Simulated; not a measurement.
# C (Diamond) under uniaxial strain along [110], part 2 of 3

How do the gap, the valleys and the masses of C (Diamond) change under stress along [110]? The cell was relaxed beforehand at this level; its volume lies 0.5 % under that of the starting entry.

DFT r2SCAN, scalar-relativistic, plane waves, PAW; PAW set soft_1.

So far, gap (eV): step 4 (band edges, strain +0 %) 4.36; step 6 (strain -0.005) 4.32; step 8 (strain 0.005) 4.27.

## Step 10: Band edges, strain -1 %

Input file input.yaml:

```yaml
crystal:
  lattice:
    - [-0.009024864, 1.771367901, 1.7820585525]
    - [1.771367901, -0.009024864, 1.7820585525]
    - [1.762343037, 1.762343037, 0.0]
  atoms:
    - { symbol: C, position: [0.4999081363, 0.4999081363, 0.5000918637] }
    - { symbol: C, position: [0.7500918637, 0.7500918637, 0.7499081363] }
kpoints:
  mp_grid: { grid: [8, 8, 8] }
hamiltonian:
  xc: r2scan
  pseudopotentials: { kind: paw, paw: { folder: soft_1 } }
scf:
  occupations: { method: gaussian, width: 0.01 }
  n_extra_bands: 8
output:
  eigenvalues: true
  eigenstates:
    kpoints:
      - [0.001097216, 0.36205142, 0.363148636]
      - [0.001085725, 0.364306796, 0.365392521]
      - [0.003352592, 0.362039929, 0.365392521]
      - [0.003366203, 0.364320407, 0.363148636]
      - [0.002683882, 0.363638086, 0.366321968]
      - [-0.000505701, 0.363654337, 0.363148636]
      - [0.002693507, 0.365250628, 0.364735302]
      - [-0.000515326, 0.362041795, 0.364735302]
      [... 151 more points cut here ...]
checkpoint:
  read: start.run
  write: ck
  compress: false
  write_wavefunctions: false
  write_every: 100000
```

The run is started by

```
> dft run input.yaml --threads 4 --pin off --max-ram 9216MiB --backend cpu --events-out ev --progress --plain --runs-dir out
```

Numbers of over 12 decimals in the logs are rounded to 6 here.

The log of the run:

```text
[...]
Crystal: 2 atoms, lattice volume = 11.183 Å³
Basis set: ecut = 500 eV, 283 PW (Γ), exchange–correlation on 80×80×80 points (64 copies of the dense FFT grid, shifted against one another)
Bands: 12, of which v1, the nominal top of the filled ones, is band 4 counted from 1 (3 counted from 0)
Symmetry: 8 space group operations
[...]
k-points: 95 of 512
[...]
Fermi energy:    15.770756 eV
[...]
--- Band table (eV; the first three rows and the last of 95) ---
  k-point 0: bands = [-9.2989, 13.5130, 13.5990, 13.6261, 19.3199, 19.5461, 19.6240, 27.6553, ... 4 higher]
  k-point 1: bands = [-8.8399, 11.0253, 12.8287, 12.8833, 20.2746, 20.5042, 20.8959, 28.1096, ... 4 higher]
  k-point 2: bands = [-7.4774, 6.5747, 11.6208, 11.7056, 21.7557, 21.9296, 22.1223, 29.2309, ... 4 higher]
  k-point 94: bands = [-0.2242, -0.1063, 6.7906, 7.0135, 18.5183, 18.9492, 31.6558, 31.6947, ... 4 higher]
[key lines of the parts left out:]
SCF converged after 2 iterations
Free energy (F): -503.101824 eV
```

Wall time 1.3 s (4 threads of Intel Xeon at 2.70GHz, shared host); peak memory 0.3 GiB.

Principal masses from central differences at 0.008 and 0.03 1/Å; none where several bands meet, where no mass tensor could be fitted or where the gap at the point is too small for a parabola; none for the valence maximum, since another band lies close below it and the curvature changes within a few kT or between the two step lengths. Band extrema:

```tsv
band	point	k1	k2	k3	valleys in the zone	degeneracy	E - E_VBM (eV)	direct gap there (eV)	m1 (m_e)	m2 (m_e)	m3 (m_e)	DOS mass of one valley (m_e)	conductivity mass (m_e)	non-parabolicity (1/eV)
conduction	Γ-X	0.0011	0.3621	0.3631	4	1	4.284	10.37	0.274	0.275	1.56	0.49	0.379	-
conduction	Γ-X	0.3628	0.3628	0	2	1	4.424	10.33	0.253	0.302	1.63	0.499	0.381	-
valence	Γ	0	0	0	1	1	0	5.694	-	-	-	-	-	-
```

The gap is 4.284 eV, -75 meV against the first member of the series.

## Step 11: Cell, strain +1 %

input.yaml, the sections that differ from step 10:

```yaml
crystal:
  lattice:
    - [0.009026193, 1.7889197337, 1.7782748122]
    - [1.7889197337, 0.009026193, 1.7782748122]
    - [1.7979459266, 1.7979459266, 0.0]
  atoms:
    - { symbol: C, position: [0.5, 0.5, 0.5] }
    - { symbol: C, position: [0.75, 0.75, 0.75] }
scf:
  occupations: { method: gaussian, width: 0.02 }
output:
  forces: true
  stress: true
  eigenvalues: true
relax:
  adjacent_minimum: "off"
  f_tol: 0.001
  max_steps: 60
# kpoints, hamiltonian: as in step 10
# checkpoint: removed
```

The log of the run:

```text
[...]
Crystal: 2 atoms, lattice volume = 11.382 Å³
Basis set: ecut = 500 eV, 283 PW (Γ), exchange–correlation on 80×80×80 points (64 copies of the dense FFT grid, shifted against one another)
Bands: 8, of which v1, the nominal top of the filled ones, is band 4 counted from 1 (3 counted from 0)
Symmetry: 8 space group operations
[...]
k-points: 95 of 512
[...]
0.000000       0.000000       0.000612
  P = ⅓ Tr σ = -3.8327 GPa (-38.327 kbar)
--- Band table (eV; the first three rows and the last of 95) ---
[...]
--- Relaxed structure (4 steps of the walk, 4 accepted, 0 SCFs on fresh bases) ---
  F+E_penalty+E_count = -503.10201538 eV   max|allowed force component| = 2.574e-5 eV/Å
  atoms:
    - { symbol: C, position: [0.500065, 0.500065, 0.499935] }
    - { symbol: C, position: [0.749935, 0.749935, 0.750065] }
[key lines of the parts left out:]
SCF converged after 2 iterations
Free energy (F): -503.102015 eV
Fermi energy:    15.406109 eV
```

Wall time 2.9 s (4 threads); peak memory 0.34 GiB.

With a free strain of -0.01 % and -0.10 %, built into this cell, the stress on the free axes is gone.

## Step 12: Band edges, strain +1 %

Input file input.yaml:

```yaml
crystal:
  lattice:
    - [0.009026193, 1.7889197337, 1.7782748122]
    - [1.7889197337, 0.009026193, 1.7782748122]
    - [1.7979459266, 1.7979459266, -1.0e-10]
  atoms:
    - { symbol: C, position: [0.5000645676, 0.5000645676, 0.4999354324] }
    - { symbol: C, position: [0.7499354324, 0.7499354324, 0.7500645676] }
kpoints:
  mp_grid: { grid: [8, 8, 8] }
hamiltonian:
  xc: r2scan
  pseudopotentials: { kind: paw, paw: { folder: soft_1 } }
scf:
  occupations: { method: gaussian, width: 0.01 }
  n_extra_bands: 8
output:
  eigenvalues: true
  eigenstates:
    kpoints:
      - [-0.001106889, 0.360626498, 0.359519609]
      - [-0.001095397, 0.362904221, 0.361808825]
      - [0.001170834, 0.36063799, 0.361808825]
      - [0.001157281, 0.362890668, 0.359519609]
      - [0.000511831, 0.362245218, 0.362757049]
      - [-0.002709356, 0.362228965, 0.359519609]
      - [0.000502247, 0.363838101, 0.361138329]
      - [-0.002699773, 0.360636082, 0.361138329]
      [... 151 more points cut here ...]
checkpoint:
  read: start.run
  write: ck
  compress: false
  write_wavefunctions: false
  write_every: 100000
```

The log of the run:

```text
[...]
Crystal: 2 atoms, lattice volume = 11.382 Å³
Basis set: ecut = 500 eV, 283 PW (Γ), exchange–correlation on 80×80×80 points (64 copies of the dense FFT grid, shifted against one another)
Bands: 12, of which v1, the nominal top of the filled ones, is band 4 counted from 1 (3 counted from 0)
Symmetry: 8 space group operations
[...]
k-points: 95 of 512
[...]
Fermi energy:    15.406134 eV
[...]
--- Band table (eV; the first three rows and the last of 95) ---
  k-point 0: bands = [-9.3753, 13.2227, 13.2346, 13.3197, 19.0050, 19.0689, 19.3052, 26.9150, ... 4 higher]
  k-point 1: bands = [-8.9285, 10.6450, 12.5562, 12.6151, 19.9479, 20.1869, 20.4597, 27.3714, ... 4 higher]
  k-point 2: bands = [-7.6034, 6.2297, 11.4034, 11.4908, 21.3781, 21.5644, 21.7848, 28.5617, ... 4 higher]
  k-point 94: bands = [-0.2901, -0.1690, 6.4640, 6.6751, 17.9703, 18.3836, 31.1011, 31.1366, ... 4 higher]
[key lines of the parts left out:]
SCF converged after 2 iterations
Free energy (F): -503.102015 eV
```

Run time: 1.3 s. Hardware: 4 threads; peak memory 0.3 GiB.

Principal masses from central differences at 0.008 and 0.03 1/Å; none where several bands meet, where no mass tensor could be fitted or where the gap at the point is too small for a parabola. Band extrema:

```tsv
band	point	k1	k2	k3	valleys in the zone	degeneracy	E - E_VBM (eV)	direct gap there (eV)	m1 (m_e)	m2 (m_e)	m3 (m_e)	DOS mass of one valley (m_e)	conductivity mass (m_e)	non-parabolicity (1/eV)
conduction	Γ-X	-0.0011	0.3606	0.3595	4	1	4.329	10.25	0.275	0.276	1.57	0.492	0.38	-
conduction	Γ-X	0.364	0.364	0	2	1	4.17	10.12	0.255	0.3	1.57	0.494	0.38	-
valence	Γ	0	0	0	1	1	0	5.685	0.261	0.288	0.475	0.329	0.319	-
```

The gap is 4.170 eV, -190 meV against the first member of the series.

## Step 13: Cell, strain -1.5 %

input.yaml, the sections that differ from step 12:

```yaml
crystal:
  lattice:
    - [-0.0135343453, 1.7669766599, 1.7830356428]
    - [1.7669766599, -0.0135343453, 1.7830356428]
    - [1.7534423146, 1.7534423146, 0.0]
  atoms:
    - { symbol: C, position: [0.5, 0.5, 0.5] }
    - { symbol: C, position: [0.75, 0.75, 0.75] }
scf:
  occupations: { method: gaussian, width: 0.02 }
output:
  forces: true
  stress: true
  eigenvalues: true
relax:
  adjacent_minimum: "off"
  f_tol: 0.001
  max_steps: 60
# kpoints, hamiltonian: as in step 12
# checkpoint: removed
```

The log of the run:

```text
[...]
Crystal: 2 atoms, lattice volume = 11.133 Å³
Basis set: ecut = 500 eV, 283 PW (Γ), exchange–correlation on 80×80×80 points (64 copies of the dense FFT grid, shifted against one another)
Bands: 8, of which v1, the nominal top of the filled ones, is band 4 counted from 1 (3 counted from 0)
Symmetry: 8 space group operations
[...]
k-points: 95 of 512
[...]
-0.000000      -0.000000      -0.001836
  P = ⅓ Tr σ = 6.2230 GPa (62.230 kbar)
--- Band table (eV; the first three rows and the last of 95) ---
[...]
--- Relaxed structure (4 steps of the walk, 4 accepted, 0 SCFs on fresh bases) ---
  F+E_penalty+E_count = -503.09637333 eV   max|allowed force component| = 1.266e-4 eV/Å
  atoms:
    - { symbol: C, position: [0.499852, 0.499852, 0.500148] }
    - { symbol: C, position: [0.750148, 0.750148, 0.749852] }
[key lines of the parts left out:]
SCF converged after 2 iterations
Free energy (F): -503.096373 eV
Fermi energy:    15.858802 eV
```

It took 2.7 s on 4 threads; peak memory 0.34 GiB; 7.5 s of CPU time.

With a free strain of +0.02 % and +0.16 %, built into this cell, the stress on the free axes is gone.

## Step 14: Band edges, strain -1.5 %

Input file input.yaml:

```yaml
crystal:
  lattice:
    - [-0.0135343453, 1.7669766599, 1.7830356428]
    - [1.7669766599, -0.0135343453, 1.7830356428]
    - [1.7534423146, 1.7534423146, 0.0]
  atoms:
    - { symbol: C, position: [0.4998519746, 0.4998519746, 0.5001480254] }
    - { symbol: C, position: [0.7501480254, 0.7501480254, 0.7498519746] }
kpoints:
  mp_grid: { grid: [8, 8, 8] }
hamiltonian:
  xc: r2scan
  pseudopotentials: { kind: paw, paw: { folder: soft_1 } }
scf:
  occupations: { method: gaussian, width: 0.01 }
  n_extra_bands: 8
output:
  eigenvalues: true
  eigenstates:
    kpoints:
      - [0.001642301, 0.362393846, 0.364036147]
      - [0.001625069, 0.364643631, 0.366268699]
      - [0.003892086, 0.362376614, 0.366268699]
      - [0.003912533, 0.364664078, 0.364036147]
      - [0.003220954, 0.363972499, 0.367193453]
      - [3.9278e-05, 0.363996869, 0.364036147]
      - [0.003235412, 0.36558998, 0.3656148]
      - [2.482e-05, 0.362379388, 0.3656148]
      [... 151 more points cut here ...]
checkpoint:
  read: start.run
  write: ck
  compress: false
  write_wavefunctions: false
  write_every: 100000
```

The log of the run:

```text
[...]
Crystal: 2 atoms, lattice volume = 11.133 Å³
Basis set: ecut = 500 eV, 283 PW (Γ), exchange–correlation on 80×80×80 points (64 copies of the dense FFT grid, shifted against one another)
Bands: 12, of which v1, the nominal top of the filled ones, is band 4 counted from 1 (3 counted from 0)
Symmetry: 8 space group operations
[...]
k-points: 95 of 512
[...]
Fermi energy:    15.858852 eV
[...]
--- Band table (eV; the first three rows and the last of 95) ---
  k-point 0: bands = [-9.2796, 13.5590, 13.6883, 13.7350, 19.3251, 19.6606, 19.7826, 27.8528, ... 4 higher]
  k-point 1: bands = [-8.8175, 11.1241, 12.8834, 12.9634, 20.2985, 20.6390, 21.0082, 28.3042, ... 4 higher]
  k-point 2: bands = [-7.4454, 6.6649, 11.6544, 11.7806, 21.8065, 22.0626, 22.2091, 29.4018, ... 4 higher]
  k-point 94: bands = [-0.2378, -0.0623, 6.8191, 7.1580, 18.5518, 19.2048, 31.7873, 31.8468, ... 4 higher]
[key lines of the parts left out:]
SCF converged after 2 iterations
Free energy (F): -503.096373 eV
```

It took 1.1 s on 4 threads; peak memory 0.3 GiB; 3.2 s of CPU time.

Principal masses from central differences at 0.008 and 0.03 1/Å; none where several bands meet, where no mass tensor could be fitted or where the gap at the point is too small for a parabola. Band extrema:

```tsv
band	point	k1	k2	k3	valleys in the zone	degeneracy	E - E_VBM (eV)	direct gap there (eV)	m1 (m_e)	m2 (m_e)	m3 (m_e)	DOS mass of one valley (m_e)	conductivity mass (m_e)	non-parabolicity (1/eV)
conduction	Γ-X	0.0016	0.3624	0.364	4	1	4.243	10.39	0.274	0.276	1.61	0.495	0.38	-
conduction	Γ-X	0.3653	0.3653	0	2	1	4.443	10.34	0.243	0.32	1.69	0.508	0.383	-
valence	Γ	0	0	0	1	1	0	5.59	0.192	0.287	1.99	0.479	0.327	-
```

The gap is 4.243 eV, -117 meV against the first member of the series.

## Step 15: Cell, strain +1.5 %

input.yaml, the sections that differ from step 14:

```yaml
crystal:
  lattice:
    - [0.013541263, 1.7933053861, 1.7773511349]
    - [1.7933053861, 0.013541263, 1.7773511349]
    - [1.806846649, 1.806846649, 0.0]
  atoms:
    - { symbol: C, position: [0.5, 0.5, 0.5] }
    - { symbol: C, position: [0.75, 0.75, 0.75] }
scf:
  occupations: { method: gaussian, width: 0.02 }
output:
  forces: true
  stress: true
  eigenvalues: true
relax:
  adjacent_minimum: "off"
  f_tol: 0.001
  max_steps: 60
# kpoints, hamiltonian: as in step 14
# checkpoint: removed
```

The log of the run:

```text
[...]
Crystal: 2 atoms, lattice volume = 11.431 Å³
Basis set: ecut = 500 eV, 291 PW (Γ), exchange–correlation on 80×80×80 points (64 copies of the dense FFT grid, shifted against one another)
Bands: 8, of which v1, the nominal top of the filled ones, is band 4 counted from 1 (3 counted from 0)
Symmetry: 8 space group operations
[...]
k-points: 95 of 512
[...]
0.000000       0.000000       0.001964
  P = ⅓ Tr σ = -5.6587 GPa (-56.587 kbar)
--- Band table (eV; the first three rows and the last of 95) ---
[...]
--- Relaxed structure (4 steps of the walk, 4 accepted, 0 SCFs on fresh bases) ---
  F+E_penalty+E_count = -503.09700809 eV   max|allowed force component| = 2.810e-5 eV/Å
  atoms:
    - { symbol: C, position: [0.500087, 0.500087, 0.499913] }
    - { symbol: C, position: [0.749913, 0.749913, 0.750087] }
[key lines of the parts left out:]
SCF converged after 2 iterations
Free energy (F): -503.097008 eV
Fermi energy:    15.305147 eV
```

The job ended after 3 s (4 threads; peak memory 0.34 GiB; 8.9 s of CPU time).

With a free strain of -0.02 % and -0.16 %, built into this cell, the stress on the free axes is gone.

## Step 16: Band edges, strain +1.5 %

Input file input.yaml:

```yaml
crystal:
  lattice:
    - [0.013541263, 1.7933053861, 1.7773511349]
    - [1.7933053861, 0.013541263, 1.7773511349]
    - [1.806846649, 1.806846649, -1.0e-10]
  atoms:
    - { symbol: C, position: [0.5000867255, 0.5000867255, 0.4999132745] }
    - { symbol: C, position: [0.7499132745, 0.7499132745, 0.7500867255] }
kpoints:
  mp_grid: { grid: [8, 8, 8] }
hamiltonian:
  xc: r2scan
  pseudopotentials: { kind: paw, paw: { folder: soft_1 } }
scf:
  occupations: { method: gaussian, width: 0.01 }
  n_extra_bands: 8
output:
  eigenvalues: true
  eigenstates:
    kpoints:
      - [-0.001664768, 0.360249623, 0.358584855]
      - [-0.001647527, 0.36253293, 0.360885403]
      - [0.000618539, 0.360266864, 0.360885403]
      - [0.000598226, 0.362512617, 0.358584855]
      - [-3.8035e-05, 0.361876356, 0.361838322]
      - [-0.003267119, 0.361851974, 0.358584855]
      - [-5.2399e-05, 0.363464343, 0.360211588]
      - [-0.003252755, 0.360263987, 0.360211588]
      [... 151 more points cut here ...]
checkpoint:
  read: start.run
  write: ck
  compress: false
  write_wavefunctions: false
  write_every: 100000
```

The log of the run:

```text
[...]
Crystal: 2 atoms, lattice volume = 11.431 Å³
Basis set: ecut = 500 eV, 291 PW (Γ), exchange–correlation on 80×80×80 points (64 copies of the dense FFT grid, shifted against one another)
Bands: 12, of which v1, the nominal top of the filled ones, is band 4 counted from 1 (3 counted from 0)
Symmetry: 8 space group operations
[...]
k-points: 95 of 512
[...]
Fermi energy:    15.305172 eV
[...]
--- Band table (eV; the first three rows and the last of 95) ---
  k-point 0: bands = [-9.3943, 13.1296, 13.1419, 13.2692, 18.8541, 18.9449, 19.3030, 26.7424, ... 4 higher]
  k-point 1: bands = [-8.9504, 10.5537, 12.4729, 12.5628, 19.8054, 20.1671, 20.3532, 27.1968, ... 4 higher]
  k-point 2: bands = [-7.6344, 6.1473, 11.3274, 11.4594, 21.2355, 21.5195, 21.7029, 28.3983, ... 4 higher]
  k-point 94: bands = [-0.3378, -0.1549, 6.3334, 6.6458, 17.7363, 18.3498, 30.9567, 31.0086, ... 4 higher]
[key lines of the parts left out:]
SCF converged after 2 iterations
Free energy (F): -503.097008 eV
```

Run time: 1.2 s. Hardware: 4 threads; peak memory 0.3 GiB; 3.4 s of CPU time.

Principal masses from central differences at 0.008 and 0.03 1/Å; none where several bands meet, where no mass tensor could be fitted or where the gap at the point is too small for a parabola. Band extrema:

```tsv
band	point	k1	k2	k3	valleys in the zone	degeneracy	E - E_VBM (eV)	direct gap there (eV)	m1 (m_e)	m2 (m_e)	m3 (m_e)	DOS mass of one valley (m_e)	conductivity mass (m_e)	non-parabolicity (1/eV)
conduction	Γ-X	-0.0017	0.3602	0.3586	4	1	4.316	10.22	0.275	0.276	1.57	0.492	0.38	-
conduction	Γ-X	0.3667	0.3667	0	2	1	4.07	10.03	0.246	0.315	1.6	0.499	0.381	-
valence	Γ	0	0	0	1	1	0	5.585	0.254	0.293	0.474	0.328	0.317	-
```

The gap is 4.070 eV, -290 meV against the first member of the series.

## Step 17: Cell, strain -2 %

input.yaml, the sections that differ from step 16:

```yaml
crystal:
  lattice:
    - [-0.0180206231, 1.7625622153, 1.7840166814]
    - [1.7625622153, -0.0180206231, 1.7840166814]
    - [1.7445415922, 1.7445415922, 0.0]
  atoms:
    - { symbol: C, position: [0.5, 0.5, 0.5] }
    - { symbol: C, position: [0.75, 0.75, 0.75] }
scf:
  occupations: { method: gaussian, width: 0.02 }
output:
  forces: true
  stress: true
  eigenvalues: true
relax:
  adjacent_minimum: "off"
  f_tol: 0.001
  max_steps: 60
# kpoints, hamiltonian: as in step 16
# checkpoint: removed
```

The log of the run:

```text
[...]
Crystal: 2 atoms, lattice volume = 11.083 Å³
Basis set: ecut = 500 eV, 283 PW (Γ), exchange–correlation on 80×80×72 points (64 copies of the dense FFT grid, shifted against one another)
Bands: 8, of which v1, the nominal top of the filled ones, is band 4 counted from 1 (3 counted from 0)
Symmetry: 8 space group operations
[...]
k-points: 95 of 512
[...]
0.000000      -0.000000       0.000328
  P = ⅓ Tr σ = 8.4380 GPa (84.380 kbar)
--- Band table (eV; the first three rows and the last of 95) ---
[...]
--- Relaxed structure (4 steps of the walk, 4 accepted, 0 SCFs on fresh bases) ---
  F+E_penalty+E_count = -503.08861913 eV   max|allowed force component| = 2.030e-4 eV/Å
  atoms:
    - { symbol: C, position: [0.499789, 0.499789, 0.500211] }
    - { symbol: C, position: [0.750211, 0.750211, 0.749789] }
[key lines of the parts left out:]
SCF converged after 2 iterations
Free energy (F): -503.088619 eV
Fermi energy:    15.949593 eV
```

Wall time 2.8 s (4 threads); peak memory 0.34 GiB.

With a free strain of +0.03 % and +0.22 %, built into this cell, the stress on the free axes is gone.

(Continued in part 3 of 3.)

[Launcher and loader lines and one remark on files are left out of these logs.]

[Logs are printed without paths, hosts, clocks, repeated set-up lines and the standing remarks that a program may print on its own settings, such as how far it seeks lower states.]

[Hosts, paths, dates, database ids (printed as entryN), source tags and the programs' standing remarks are cut or masked in the printed files.]
